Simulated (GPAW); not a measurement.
# Y L₃-edge XANES of Y on a Zr site in ZrB2

What would an atomic-resolution core-loss or X-ray measurement see at and around this defect? System: Y on a Zr site in ZrB2.

Program: GPAW 26.7.0. Level of theory: X-ray absorption from dipole matrix elements to empty bands, plane-wave PAW PBE. Results are calculated unless marked as measured.

**1. Starting point**

The cell holds 24 atoms: 1 Y, 7 Zr and 16 B. Cell: a = 6.340 Å, b = 6.340 Å, c = 7.066 Å, α = 90.0°, β = 90.0°, γ = 120.0°. It derives from ZrB2. Y on a Zr site, neutral, in a 24-site supercell of ZrB2.

Coordinates:

```cif
data_structure
_symmetry_space_group_name_H-M 'P 1'
_symmetry_Int_Tables_number 1
_cell_length_a 6.3400
_cell_length_b 6.3400
_cell_length_c 7.0660
_cell_angle_alpha 90.000
_cell_angle_beta 90.000
_cell_angle_gamma 120.000
_cell_volume 245.97
loop_
_atom_site_label
_atom_site_type_symbol
_atom_site_fract_x
_atom_site_fract_y
_atom_site_fract_z
_atom_site_occupancy
Y1 Y 0.00000 0.00000 0.00000 1
Zr2 Zr 0.00000 0.00000 0.50000 1
Zr3 Zr 0.00000 0.50000 0.00000 1
Zr4 Zr 0.50000 0.00000 0.00000 1
Zr5 Zr 0.00000 0.50000 0.50000 1
Zr6 Zr 0.50000 0.00000 0.50000 1
Zr7 Zr 0.50000 0.50000 0.00000 1
Zr8 Zr 0.50000 0.50000 0.50000 1
B9 B 0.33333 0.16667 0.25000 1
B10 B 0.33333 0.16667 0.75000 1
B11 B 0.33333 0.66667 0.25000 1
B12 B 0.83333 0.16667 0.25000 1
B13 B 0.33333 0.66667 0.75000 1
B14 B 0.83333 0.16667 0.75000 1
B15 B 0.83333 0.66667 0.25000 1
B16 B 0.83333 0.66667 0.75000 1
B17 B 0.16667 0.33333 0.25000 1
B18 B 0.16667 0.33333 0.75000 1
B19 B 0.16667 0.83333 0.25000 1
B20 B 0.66667 0.33333 0.25000 1
B21 B 0.16667 0.83333 0.75000 1
B22 B 0.66667 0.33333 0.75000 1
B23 B 0.66667 0.83333 0.25000 1
B24 B 0.66667 0.83333 0.75000 1
```

**2. Relaxation**

The cell was built by hand, so its atoms are relaxed first: near-edge features follow bond lengths closely.

The input, relax.py:

```python
import numpy as np
from ase import Atoms
from ase.parallel import parprint, paropen
from gpaw import GPAW, PW, FermiDirac, Mixer, MixerDif, setup_paths
from ase.optimize import BFGS

atoms = Atoms('YZr7B16',
    cell=[[6.34, 0, 0],
     [-3.17, 5.49060106, 0],
     [0, 0, 7.066]],
    scaled_positions=[[0, 0, 0],
     [0, 0, 0.5],
     [0, 0.5, 0],
     [0.5, 0, 0],
     [0, 0.5, 0.5],
     [0.5, 0, 0.5],
     [0.5, 0.5, 0],
     [0.5, 0.5, 0.5],
     [0.3333333, 0.1666667, 0.25],
     [0.3333333, 0.1666667, 0.75],
     [0.3333333, 0.6666667, 0.25],
     [0.8333333, 0.1666667, 0.25],
     [0.3333333, 0.6666667, 0.75],
     [0.8333333, 0.1666667, 0.75],
     [0.8333333, 0.6666667, 0.25],
     [0.8333333, 0.6666667, 0.75],
     [0.1666667, 0.3333333, 0.25],
     [0.1666667, 0.3333333, 0.75],
     [0.1666667, 0.8333333, 0.25],
     [0.6666667, 0.3333333, 0.25],
     [0.1666667, 0.8333333, 0.75],
     [0.6666667, 0.3333333, 0.75],
     [0.6666667, 0.8333333, 0.25],
     [0.6666667, 0.8333333, 0.75]],
    magmoms=[0.5, 0.0, 0.0, 0.0, 0.0, 0.0, 0.0, 0.0, 0.0, 0.0, 0.0, 0.0, 0.0, 0.0, 0.0, 0.0, 0.0, 0.0, 0.0, 0.0, 0.0, 0.0, 0.0, 0.0],
    pbc=True)
atoms.calc = GPAW(legacy_gpaw=True, mode=PW(400), xc='PBE', setups={},
    kpts={'size': (3, 3, 2), 'gamma': True}, occupations=FermiDirac(0.08),
    charge=0, mixer=MixerDif(0.05, 8, 50), maxiter=150,
    convergence={'density': 0.0001}, txt='relax.txt')
steps = []
opt = BFGS(atoms, logfile='-')
opt.attach(lambda: steps.append([atoms.get_potential_energy(), float(np.linalg.norm(atoms.get_forces(), axis=1).max())]))
done = opt.run(fmax=0.06, steps=35)
out = dict(done=bool(done), steps=steps, frac=atoms.get_scaled_positions().tolist())
import json
with paropen('out.json', 'w') as f:
    json.dump(out, f)
```

The run is started by

```
$ OMP_NUM_THREADS=1 mpirun -n 4 gpaw python relax.py
```

Numbers of over 12 decimals in the logs are rounded to 6 here.

Output:

```text
Input parameters:
  convergence: {density: 0.0001}
  kpts: {gamma: True,
         size: (3, 3, 2)}
  maxiter: 150
  mixer: {backend: pulay,
          beta: 0.05,
          method: difference,
          nmaxold: 8,
          weight: 50}
  mode: {ecut: 400.0,
         name: pw}
  occupations: {fixmagmom: False,
                name: fermi-dirac,
                width: 0.08}
  xc: PBE

Initialize ...

[...]
2 Zr   -0.00000    0.00000    0.00000
  3 Zr    0.00000   -0.00000    0.00000
[...]
22 B     0.01650    0.00953   -0.00269
 23 B     0.01650    0.00953    0.00269
Step     Time          Energy          fmax
BFGS:    0 22:36:17     -185.647251        0.362118
BFGS:    1 22:37:15     -185.667871        0.283613
BFGS:    2 22:38:26     -185.703765        0.084754
BFGS:    3 22:39:08     -185.705239        0.071708
BFGS:    4 22:40:04     -185.707818        0.019245
[key lines of the parts left out:]
Converged after 13 iterations.
Dipole moment: (-0.000000, -0.000000, 0.000000) |e|*Ang
Free energy:   -185.707818
Fermi level: 11.47160
```

Elapsed: 5.7 min, on 4 MPI ranks of Arm Neoverse V1, shared host; peak memory 0.52 GiB.

In 4 steps the energy fell by 59 meV (energies extrapolated to zero smearing) and the largest force to 0.019 eV/Å. Atom 16 (B; the text counts from 1, the script from 0) is among those that moved most, by 0.03 Å.

**3. The field without a hole**

The ground state comes first: it tells whether the system has a gap, which decides how the excited electron is treated.

The input, scf.py:

```python
import numpy as np
from ase import Atoms
from ase.parallel import parprint, paropen
from gpaw import GPAW, PW, FermiDirac, Mixer, MixerDif, setup_paths
from gpaw.test import gen
setup_paths.insert(0, '.')
gen('Y', name='nch2p', xcname='PBE', corehole=(2, 1, 0), write_xml=True)
from gpaw.mpi import world
world.barrier()

atoms = Atoms('YZr7B16',
    cell=[[6.34, 0, 0],
     [-3.17, 5.49060106, 0],
     [0, 0, 7.066]],
    scaled_positions=[[0, 0, 0],
     [0, 0, 0.5],
     [0, 0.5, 0],
     [0.5, 0, 0],
     [0, 0.5, 0.5],
     [0.5, 0, 0.5],
     [0.5, 0.5, 0],
     [0.5, 0.5, 0.5],
     [0.3357879, 0.1678939, 0.2535435],
     [0.3357879, 0.1678939, 0.7464565],
     [0.3333333, 0.6666667, 0.2517342],
     [0.832106, 0.167894, 0.2535435],
     [0.3333333, 0.6666667, 0.7482658],
     [0.832106, 0.167894, 0.7464565],
     [0.8321061, 0.6642121, 0.2535435],
     [0.8321061, 0.6642121, 0.7464565],
     [0.1678939, 0.3357879, 0.2535435],
     [0.1678939, 0.3357879, 0.7464565],
     [0.167894, 0.832106, 0.2535435],
     [0.6666667, 0.3333333, 0.2517342],
     [0.167894, 0.832106, 0.7464565],
     [0.6666667, 0.3333333, 0.7482658],
     [0.6642121, 0.8321061, 0.2535435],
     [0.6642121, 0.8321061, 0.7464565]],
    magmoms=[0.5, 0.0, 0.0, 0.0, 0.0, 0.0, 0.0, 0.0, 0.0, 0.0, 0.0, 0.0, 0.0, 0.0, 0.0, 0.0, 0.0, 0.0, 0.0, 0.0, 0.0, 0.0, 0.0, 0.0],
    pbc=True)
atoms.calc = calc = GPAW(legacy_gpaw=True, mode=PW(400), xc='PBE', setups={0: 'nch2p'},
    kpts={'size': (3, 3, 2), 'gamma': True}, occupations=FermiDirac(0.05),
    charge=0, mixer=MixerDif(0.05, 8, 50), maxiter=150,
    convergence={'density': 0.0001}, txt='scf.txt')
energy = atoms.get_potential_energy() + calc.get_reference_energy()
ef = calc.get_fermi_level()
out = dict(energy=energy, fermi=ef, forces=atoms.get_forces().tolist(), magmoms=atoms.get_magnetic_moments().tolist())
parprint(f'all-electron energy {energy:.4f} eV, Fermi level {ef:.4f} eV')
ev = np.array([[calc.get_eigenvalues(k, s) for k in range(len(calc.get_ibz_k_points()))] for s in range(calc.get_number_of_spins())])
out['homo'], out['lumo'], out['counts'] = ev[ev < ef].max(), ev[ev > ef].min(), sorted(set((ev < ef).sum((0, 2)).tolist()))
out['filled'] = (ev[:, 0] < ef).sum(1).tolist()
import json
with paropen('out.json', 'w') as f:
    json.dump(out, f)
```

The run is started by

```
$ OMP_NUM_THREADS=1 mpirun -n 4 gpaw python scf.py
```

Output:

```text
Input parameters:
  convergence: {density: 0.0001}
  kpts: {gamma: True,
         size: (3, 3, 2)}
  maxiter: 150
  mixer: {backend: pulay,
          beta: 0.05,
          method: difference,
          nmaxold: 8,
          weight: 50}
  mode: {ecut: 400.0,
         name: pw}
  occupations: {fixmagmom: False,
                name: fermi-dirac,
                width: 0.05}
  setups: {0: nch2p}
  xc: PBE

Initialize ...

[... PAW data sets ...]

Reference energy: -788058.216658  # eV

Spin-polarized calculation.
Initial magnetic moment: 0.500000

[... convergence settings ...]
Symmetries present (total): 8
  [... symmetry matrices ...]

18 k-points: 3 x 3 x 2 Monkhorst-Pack grid + [0.000000,0.000000,1/4]
8 k-points in the irreducible part of the Brillouin zone
       k-points in crystal coordinates                weights
   0:     0.00000000    0.00000000    0.00000000          1/18
   1:     0.00000000    0.00000000    0.50000000          1/18
   2:     0.33333333   -0.33333333    0.00000000          2/18
   3:     0.33333333   -0.33333333    0.50000000          2/18
   4:     0.33333333    0.00000000    0.00000000          4/18
   5:     0.33333333    0.00000000    0.50000000          4/18
   6:     0.33333333    0.33333333    0.00000000          2/18
   7:     0.33333333    0.33333333    0.50000000          2/18

Wave functions: Plane wave expansion
  Cutoff energy: 400.000 eV
  Number of coefficients (min, max): 4452, 4517
  Pulay-stress correction: 0.000000 eV/Ang^3 (de/decut=0.000000)
  Using FFTW library
  Wavefunction extrapolation:
    Improved wavefunction reuse through dual PAW basis

Occupation numbers: Fermi-Dirac:
  width: 0.0500  # eV

Eigensolver
   Davidson(niter=2)

Densities:
  Coarse grid: 30*30*35 grid
  Fine grid: 60*60*70 grid
  Total Charge: 0.000000

Density mixing:
  Method: difference
  Backend: pulay
  Linear mixing parameter: 0.05
  old densities: 8
  Width of damping distribution: 1.1
  Damping of long wavelength oscillations: 50

[... Hamiltonian set-up ...]
Number of atoms: 24
Number of atomic orbitals: 168
Number of bands in calculation: 91
Number of valence electrons: 143
Bands to converge: occupied

... initialized

Initializing position-dependent things.

Density initialized from atomic densities
Creating initial wave functions:
  91 bands from LCAO basis set

          B  B   B   B
            B       B
               B       B
         Zr     Zr
          BZrB   B ZrB
            B       B
               B       B
         Zr     Zr
           Y       Zr

Atomic positions and initial magnetic moments

Positions:
   0 Y      0.000000    0.000000    0.000000    ( 0.0000,  0.0000,  0.5000)
   1 Zr     0.000000    0.000000    3.533000    ( 0.0000,  0.0000,  0.0000)
   2 Zr    -1.585000    2.745301    0.000000    ( 0.0000,  0.0000,  0.0000)
   3 Zr     3.170000    0.000000    0.000000    ( 0.0000,  0.0000,  0.0000)
   4 Zr    -1.585000    2.745301    3.533000    ( 0.0000,  0.0000,  0.0000)
   5 Zr     3.170000    0.000000    3.533000    ( 0.0000,  0.0000,  0.0000)
   6 Zr     1.585000    2.745301    0.000000    ( 0.0000,  0.0000,  0.0000)
[...]
21 B      3.170000    1.830200    5.287246    ( 0.0000,  0.0000,  0.0000)
  22 B      1.573328    4.568763    1.791538    ( 0.0000,  0.0000,  0.0000)
  23 B      1.573328    4.568763    5.274462    ( 0.0000,  0.0000,  0.0000)

Unit cell:
           periodic     x           y           z      points  spacing
  1. axis:    yes    6.340000    0.000000    0.000000    30     0.1830
  2. axis:    yes   -3.170000    5.490601    0.000000    30     0.1830
  3. axis:    yes    0.000000    0.000000    7.066000    35     0.2019

  Lengths:   6.340000   6.340000   7.066000
  Angles:   90.000000  90.000000 120.000000

Effective grid spacing dv^(1/3) = 0.1984

iter:   1  -194.194534                   +0.4956
[...]
iter:  22  -185.630471c  -6.67  -4.34c   +0.0000
iter:  23  -185.630480c  -6.80  -4.33c   +0.0000
iter:  24  -185.630477c  -8.12c -4.78c   +0.0000

Converged after 24 iterations.

Dipole moment: (-0.000000, -0.000000, -0.000000) |e|*Ang

Total magnetic moment: (0.000000, 0.000000, 0.000000)
Local magnetic moments:
   0 Y  ( 0.000000,  0.000000,  0.000000)
   1 Zr ( 0.000000,  0.000000,  0.000000)
   2 Zr ( 0.000000,  0.000000,  0.000000)
   3 Zr ( 0.000000,  0.000000,  0.000000)
   4 Zr ( 0.000000,  0.000000,  0.000000)
   5 Zr ( 0.000000,  0.000000,  0.000000)
   6 Zr ( 0.000000,  0.000000,  0.000000)
   7 Zr ( 0.000000,  0.000000,  0.000000)
   8 B  ( 0.000000,  0.000000, -0.000000)
   9 B  ( 0.000000,  0.000000, -0.000000)
  10 B  ( 0.000000,  0.000000,  0.000000)
  11 B  ( 0.000000,  0.000000, -0.000000)
  12 B  ( 0.000000,  0.000000,  0.000000)
  13 B  ( 0.000000,  0.000000, -0.000000)
  14 B  ( 0.000000,  0.000000, -0.000000)
[...]
21 B  ( 0.000000,  0.000000,  0.000000)
  22 B  ( 0.000000,  0.000000, -0.000000)
  23 B  ( 0.000000,  0.000000, -0.000000)

Energy contributions relative to reference atoms: (reference = -788058.216658)

Kinetic:       +173.746475
Potential:     -157.910115
External:        +0.000000
XC:            -202.707906
Entropy (-ST):   -0.061702
Local:           +1.271920
SIC:             +0.000000
--------------------------
Free energy:   -185.661328
Extrapolated:  -185.630477

Spin contamination: 0.000002 electrons
Showing only first 2 kpts
                      Up                     Down
 Kpt  Band  Eigenvalues  Occupancy  Eigenvalues  Occupancy
  0    69     10.98137    0.99992     10.98137    0.99992
  0    70     10.98138    0.99992     10.98138    0.99992
  0    71     12.36913    0.00000     12.36913    0.00000
  0    72     12.36914    0.00000     12.36914    0.00000

  1    69     10.07041    1.00000     10.07040    1.00000
  1    70     12.09362    0.00000     12.09362    0.00000
  1    71     12.13549    0.00000     12.13549    0.00000
  1    72     13.16257    0.00000     13.16257    0.00000

Fermi level: 11.45141

No gap
No difference between direct/indirect transitions

Forces in eV/Ang:
  0 Y    -0.00000   -0.00000    0.00000
  1 Zr   -0.00000   -0.00000    0.00000
  2 Zr    0.00000   -0.00000    0.00000
  3 Zr   -0.00000    0.00000    0.00000
  4 Zr   -0.00000    0.00000    0.00000
  5 Zr    0.00000    0.00000    0.00000
  6 Zr   -0.00000   -0.00000    0.00000
[...]
21 B    -0.00001    0.00001   -0.00583
 22 B     0.02525    0.01457    0.00271
 23 B     0.02525    0.01457   -0.00271
Scalar-relativistic atomic PBE calculation for Y (Yttrium, Z=39)
Core hole in 2p state (2p occupation: 6.0)
750 radial gridpoints.
|------------------------------------------------|
|------------------------------------------------|
[... the atom generator's iteration count ...]

Energy contributions:
-------------------------
Kinetic:    +3473.635038
XC:          -109.328829
Potential:  -6748.602211
-------------------------
Total:      -3384.296002

state      eigenvalue         ekin         rmax
-----------------------------------------------
1s^2.0 :  -619.471805   787.264559        0.025
2s^2.0 :   -84.908623   157.281571        0.141
2p^6.0 :   -75.627696   152.039269        0.113
3s^2.0 :   -13.553656    39.913732        0.422
3p^6.0 :   -10.536387    36.705458        0.416
3d^10.0:    -5.556851    31.540396        0.361
4s^2.0 :    -1.762974     7.936873        1.131
4p^6.0 :    -1.026078     6.167189        1.247
4d^1.0 :    -0.092487     2.159767        1.781
5s^2.0 :    -0.150720     0.903172        3.373
5p^0.0 :    -0.052973     0.471826        4.403
-----------------------------------------------
(units: Bohr and Hartree)

Generating PAW setup
Kinetic energy of the core from tauc = 3474.040643032569
Cutoffs:
rc(s)=2.510
rc(p)=2.490
rc(d)=2.430
rc(vbar)=2.450
rc(comp)=2.410
rc(nct)=2.510

Kinetic energy of the core states: 3416.792048
Charge: 0.0
Core electrons: 28.0
Valence electrons: 11.0
Pseudo-core charge: 0.003781
Shape function alpha=1.722
Pseudo-electron charge 7.475602
state    eigenvalue         norm
--------------------------------
4s(2) :    -1.762974     0.688220
5s(2) :    -0.150720     0.973119
4p(6) :    -1.026078     0.547490
5p(0) :    -0.052973     0.977702
4d(1) :    -0.092487     0.864204
*d    :     0.907513
--------------------------------

Diagonalizing with gridspacing h=0.050

state   all-electron     PAW
-------------------------------
4s:      -1.762974    -1.763432
4p:      -1.026078    -1.026747
4d:      -0.092487    -0.092821
*f:                    0.058258
-------------------------------
all-electron energy -788243.8471 eV, Fermi level 11.4514 eV
```

Elapsed: 2 min, on 4 MPI ranks; peak memory 0.49 GiB; 7.8 min of CPU time.

The mesh shows no gap, so the system is treated as a metal and the core electron is put at the Fermi level (neutral cell).

**4. Reference energy of the cell**

The photon energy needs a difference of total energies, so the cell and mesh of the coming hole run are first run without a hole.

scf.py: that of step 3 with these lines changed.

```diff
@@ -41,3 +41,3 @@
 atoms.calc = calc = GPAW(legacy_gpaw=True, mode=PW(400), xc='PBE', setups={0: 'nch2p'},
-    kpts={'size': (3, 3, 2), 'gamma': True}, occupations=FermiDirac(0.05),
+    kpts={'size': (4, 4, 3), 'gamma': True}, occupations=FermiDirac(0.1),
     charge=0, mixer=MixerDif(0.05, 8, 50), maxiter=150,
```

Output:

```text
Input parameters:
  convergence: {density: 0.0001}
  kpts: {gamma: True,
         size: (4, 4, 3)}
  maxiter: 150
  mixer: {backend: pulay,
          beta: 0.05,
          method: difference,
          nmaxold: 8,
          weight: 50}
  mode: {ecut: 400.0,
         name: pw}
  occupations: {fixmagmom: False,
                name: fermi-dirac,
                width: 0.1}
  setups: {0: nch2p}
  xc: PBE

Initialize ...

[...]
5s(2) :    -0.150720     0.973119
4p(6) :    -1.026078     0.547490
5p(0) :    -0.052973     0.977702
4d(1) :    -0.092487     0.864204
*d    :     0.907513
--------------------------------

Diagonalizing with gridspacing h=0.050

state   all-electron     PAW
-------------------------------
4s:      -1.762974    -1.763432
4p:      -1.026078    -1.026747
4d:      -0.092487    -0.092821
*f:                    0.058258
-------------------------------
all-electron energy -788244.5467 eV, Fermi level 11.4951 eV
[key lines of the parts left out:]
Converged after 23 iterations.
Dipole moment: (-0.000000, -0.000000, -0.000000) |e|*Ang
Free energy:   -186.355786
Fermi level: 11.49506
```

Run time: 3.4 min. Hardware: 4 MPI ranks; peak memory 0.52 GiB; 14 min of CPU time.

Reference energy: -788244.547 eV with the cores included.

[end of part 1 of 3]

[Banner, clock and machine lines of the logs are left out without a mark of their own.]

[Logs are printed without paths, hosts, clocks, repeated set-up lines and the standing remarks that a program may print on its own settings, such as how far it seeks lower states.]

[Hosts, paths, dates, database ids (printed as entryN), source tags and the programs' standing remarks are cut or masked in the printed files.]

[Lists of maxima count a maximum above −3 eV only where it reaches 4 % of the highest in the window and stands out from its surroundings by 2 % of it (1.5 % where it reaches 55 %); shoulders and weaker maxima are passed over, and of the rest the first, up to two pre-edge ones and the few strongest are named.]
